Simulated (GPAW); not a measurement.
# Optical response of ZrSe2, part 2 of 2

Wanted: where ZrSe2 starts to absorb, how strongly, and its refractive index. The cell comes from an older database entry, whose edges can differ from later determinations, mostly by under a per cent.

GPAW 26.7.0; DFT, PBE, plane-wave PAW (GPAW data sets), scalar-relativistic, RPA, optical limit.

So far. Step 2 (Ground state): There is a gap, 0.41 eV on this mesh (points off the mesh can give less), so no carriers' term is needed.

The database entry behind the starting cell differs from later determinations by our own check (c about 0.8 % long), so it need not match the best structure at ambient conditions.

## Step 4: Dielectric function, RPA

Transitions between filled and empty bands, summed over the zone, give the optical response, so mesh, band count and broadening shape it.

The induced potential is part of this response.

This step: DFT, PBE, plane-wave PAW (GPAW data sets), scalar-relativistic, RPA, optical limit (GPAW 26.7.0).

df.py reads:

```python
from gpaw.response.df import DielectricFunction

df = DielectricFunction('full.gpw', frequencies={'type': 'nonlinear', 'domega0': 0.03, 'omega2': 8},
                        ecut=50,
                        eta=0.1,
                        nbands=50,
                        txt='df.txt')
for direction in ['x', 'z']:
    df.get_dielectric_function(xc='RPA', direction=direction, filename=f'df_{direction}.csv')
```

Run with:

```bash
OMP_NUM_THREADS=1 python df.py
```

Numbers of over 12 decimals in the logs are rounded to 6 here.

Output:

```text
Using integrator: PointIntegrator
NonLinearFrequencyDescriptor(from 0.000 to 81.130 eV, 521 points)
Nonperiodic BCs:  [False False False]
Using integrator: PointIntegrator
NonLinearFrequencyDescriptor(from 0.000 to 81.130 eV, 521 points)
Nonperiodic BCs:  [False False False]

Calculating chi0 body with:
    Ground state adapter containing:
    Number of spins: 1
    Number of kpoints: 864
    Number of irreducible kpoints: 100
    Number of completely occupied states: 12
    Number of partially occupied states: 12

    Linear response parametrization:
    q_c: [0.0, 0.0, 0.0]
    Number of frequency points: 521
    Planewave cutoff: 50.0
    Number of bands: 50
    Number of planewaves: 67
    Broadening (eta): 0.1

Integrating chi0 body.

Symmetries of q_c:
    Direct symmetries (Uq -> q): 12
    Indirect symmetries (TUq -> q): 0
In total 12 allowed symmetries.

100 groups of equivalent kpoints. 88.425926% reduction.

Integral kind: spectral function

Calculating chi0 optical extensions with:
    Ground state adapter containing:
    Number of spins: 1
    Number of kpoints: 864
    Number of irreducible kpoints: 100
    Number of completely occupied states: 12
    Number of partially occupied states: 12

    Linear response parametrization:
    Number of frequency points: 521
    Planewave cutoff: 50.0
    Number of bands: 50
    Number of planewaves: 67
    Broadening (eta): 0.1
Integrating chi0 head and wings.

Symmetries of q_c:
    Direct symmetries (Uq -> q): 12
    Indirect symmetries (TUq -> q): 0
In total 12 allowed symmetries.

100 groups of equivalent kpoints. 88.425926% reduction.

Integral kind: spectral function wings
```

It took 22 s on 1 thread of Arm Neoverse V2, shared host; peak memory 0.34 GiB.

Numbers from this step:

| Property | Result |
| --- | --- |
| electronic dielectric constant ε∞, mean over x, y and z (by symmetry where fewer were run) | 11.84 |

The Im ε has structure finer than the step of the table below, so its rows give means over 0.5 eV, whole bins alone (the curve runs from 0 to 15.0 eV). Peaks (eV: height): E ∥ x 1.91: 20.4, 5.17: 9.73; E ∥ z 1.70: 5.18, 7.67: 5.72, 8.70: 6.23, 9.22: 6.24.

Sum at mesh points, not converged in k; values under the direct gap are tails of Lorentzian lines. Table of Im ε by photon energy; means over each step:

```
photon energy (eV)  E ∥ x   E ∥ z
               0.5  0.421  0.0947
               1.0   3.46   0.627
               1.5   12.9    3.56
               2.0   17.7    3.21
               2.5   10.3    2.78
               3.0   4.12    1.79
               3.5   5.50    1.68
               4.0   7.35    2.38
               4.5   8.37    3.09
               5.0   9.57    3.12
               5.5   8.95    2.93
               6.0   6.82    3.70
               6.5   4.80    4.11
               7.0   3.99    4.28
               7.5   3.28    5.22
               8.0   3.20    4.85
               8.5   3.44    5.74
               9.0   3.29    5.64
               9.5   2.83    5.17
              10.0   2.04    3.08
              10.5   1.56    2.63
              11.0   1.50    2.09
              11.5   1.60    1.97
              12.0   1.62    1.88
              12.5   1.82    1.88
              13.0   1.51    2.07
              13.5   1.34    2.19
              14.0   1.13    1.75
              14.5   1.19    1.50
```

The reflectivity at normal incidence has structure finer than the step of the table below, so its rows give means over 0.5 eV, whole bins alone (the curve runs from 0 to 15.0 eV). Peaks (eV: height): E ∥ x 1.99: 50.0, 2.66: 44.0, 6.23: 43.1, 6.99: 39.8, 9.55: 39.5, 12.75: 25.3; E ∥ z 1.66: 26.0, 7.67: 26.6, 9.62: 41.6, 10.52: 33.8, 14.04: 28.8.

Sum at mesh points, not converged in k. Table of reflectivity at normal incidence by photon energy; means over each step:

```
photon energy (eV)  E ∥ x (%)  E ∥ z (%)
               0.5       35.4       19.5
               1.0       39.9       22.1
               1.5       45.1       25.1
               2.0       48.3       18.8
               2.5       41.5       16.8
               3.0       22.9       14.4
               3.5       26.3       15.0
               4.0       30.5       18.4
               4.5       33.0       18.6
               5.0       37.4       18.1
               5.5       41.1       17.7
               6.0       42.4       20.1
               6.5       40.6       20.7
               7.0       36.6       21.3
               7.5       31.0       24.6
               8.0       27.3       23.9
               8.5       28.1       27.6
               9.0       29.5       30.2
               9.5       37.5       39.1
              10.0       35.4       34.7
              10.5       31.7       31.8
              11.0       21.9       26.3
              11.5       20.5       22.0
              12.0       18.0       19.6
              12.5       22.4       17.3
              13.0       24.1       18.3
              13.5       24.5       23.1
              14.0       22.4       27.4
              14.5       17.9       24.8
```

The loss function −Im 1/ε at q → 0 has structure finer than the step of the table below, so its rows give means over 0.5 eV, whole bins alone (the curve runs from 0 to 15.0 eV). Peaks (eV: height): E ∥ x 2.90: 0.222, 10.81: 0.680, 14.31: 0.925; E ∥ z 12.42: 0.569.

Sum at mesh points, not converged in k; values under the direct gap are tails of Lorentzian lines. Table of loss function −Im 1/ε at q → 0 by energy loss; means over each step:

```
energy loss (eV)    E ∥ x    E ∥ z
             0.5  0.00170  0.00210
             1.0  0.00848  0.00978
             1.5   0.0236   0.0519
             2.0   0.0526    0.100
             2.5   0.0974    0.111
             3.0    0.164   0.0827
             3.5   0.0837   0.0703
             4.0   0.0897   0.0679
             4.5   0.0907   0.0990
             5.0   0.0971    0.110
             5.5    0.111    0.104
             6.0    0.138    0.109
             6.5    0.185    0.132
             7.0    0.229    0.129
             7.5    0.291    0.134
             8.0    0.309    0.168
             8.5    0.288    0.153
             9.0    0.296    0.175
             9.5    0.290    0.180
            10.0    0.388    0.288
            10.5    0.534    0.346
            11.0    0.650    0.458
            11.5    0.622    0.504
            12.0    0.619    0.531
            12.5    0.539    0.528
            13.0    0.631    0.479
            13.5    0.703    0.450
            14.0    0.855    0.529
            14.5    0.844    0.629
```

Sum at mesh points, not converged in k; values under the direct gap are tails of Lorentzian lines. Im ε, E ∥ x against photon energy; read off at these points:

```
photon energy (eV)  without local fields  with local fields
              0.00                     0                  0
              0.50                 0.437              0.386
              1.00                  3.04               2.66
              1.50                  17.2               14.7
              1.84                  22.5               20.1
              1.91                  22.4               20.4
              2.00                  20.9               19.5
              2.50                  10.5               10.7
              3.00                  3.66               3.65
              3.50                  5.93               5.59
              4.00                  8.28               7.72
              4.50                  9.26               8.21
              4.75                  10.6               9.49
              5.00                  10.4               9.71
              5.17                  10.3               9.72
              5.50                  9.27               8.99
              6.00                  6.70               6.75
              6.50                  4.74               4.76
              7.00                  4.19               4.07
              7.50                  3.51               3.34
              8.00                  3.41               3.18
              8.50                  3.99               3.54
              9.00                  3.73               3.11
              9.50                  3.26               2.80
             10.00                  2.61               2.04
             10.50                  2.17               1.55
             11.00                  2.38               1.50
             11.50                  2.43               1.59
             12.00                  2.43               1.54
             12.50                  2.31               1.83
             13.00                  1.81               1.51
             13.50                  1.50               1.33
             14.00                  1.33               1.12
             14.50                  1.44               1.19
```

From ε follow the optical constants at some laser and lamp lines:

```
wavelength (nm)   n x    k x  R (%) x   1/α x   n z    k z  R (%) z   1/α z
           1550  4.15  0.119     37.4  1.0 µm  2.65  0.039     20.5  3.2 µm
           1064  4.52  0.737     41.7  115 nm  2.88  0.198     23.7  426 nm
            450  1.61  1.899     38.1   19 nm  1.95  0.473     12.7   76 nm
            405  2.04  0.879     18.6   37 nm  2.16  0.419     14.9   77 nm
            365  2.62  0.946     25.1   31 nm  2.14  0.410     14.6   71 nm
            308  2.65  1.455     31.4   17 nm  2.40  0.497     18.7   49 nm
            193  1.32  1.932     42.1  7.9 nm  2.17  0.978     21.1   16 nm
```

Below the direct gap, k and the depth come from the tails of the Lorentzian lines, not from transitions.

Rows near the edge hang on the gap, which this functional as a rule makes too small, and phonon-assisted absorption is left out.

## Step 5: Outcome

```
electronic dielectric constant ε∞, mean over x, y and z (by symmetry where fewer were run) (RPA) : 11.8
```

In words: At this level (PBE, RPA) ZrSe2 has a mean ε∞ = 11.8 and n = 4.15 at 1550 nm (E ∥ x). On the mesh the gap is 0.38 eV and the least direct gap 1.05 eV, so on this mesh the band edges lie at different points. Local fields change the static value along x from 15.78 to 14.54 (-8 %). The static values by axis are 14.54 (x), 6.44 (z). Excitons and phonon-assisted transitions are missing; PBE gaps are as a rule too small, which pulls the onset down and ε∞ up. In this version of GPAW the matrix elements of the optical limit are incomplete, which can lower ε − 1 by up to a tenth where first-row anions or d states rule, and shift it by more in d metals. The sum runs over mesh points 0.17 Å⁻¹ apart with no interpolation, so peaks are partly noise of the mesh; over so small a direct gap single mesh points weigh heavily, so ε∞, n and their changes from run to run can be far off.

[Machine, clock and banner lines and Python warnings are left out of the logs.]

[Logs are printed without paths, hosts, clocks, repeated set-up lines and the standing remarks that a program may print on its own settings, such as how far it seeks lower states.]

[Hosts, paths, dates, database ids (printed as entryN), source tags and the programs' standing remarks are cut or masked in the printed files.]
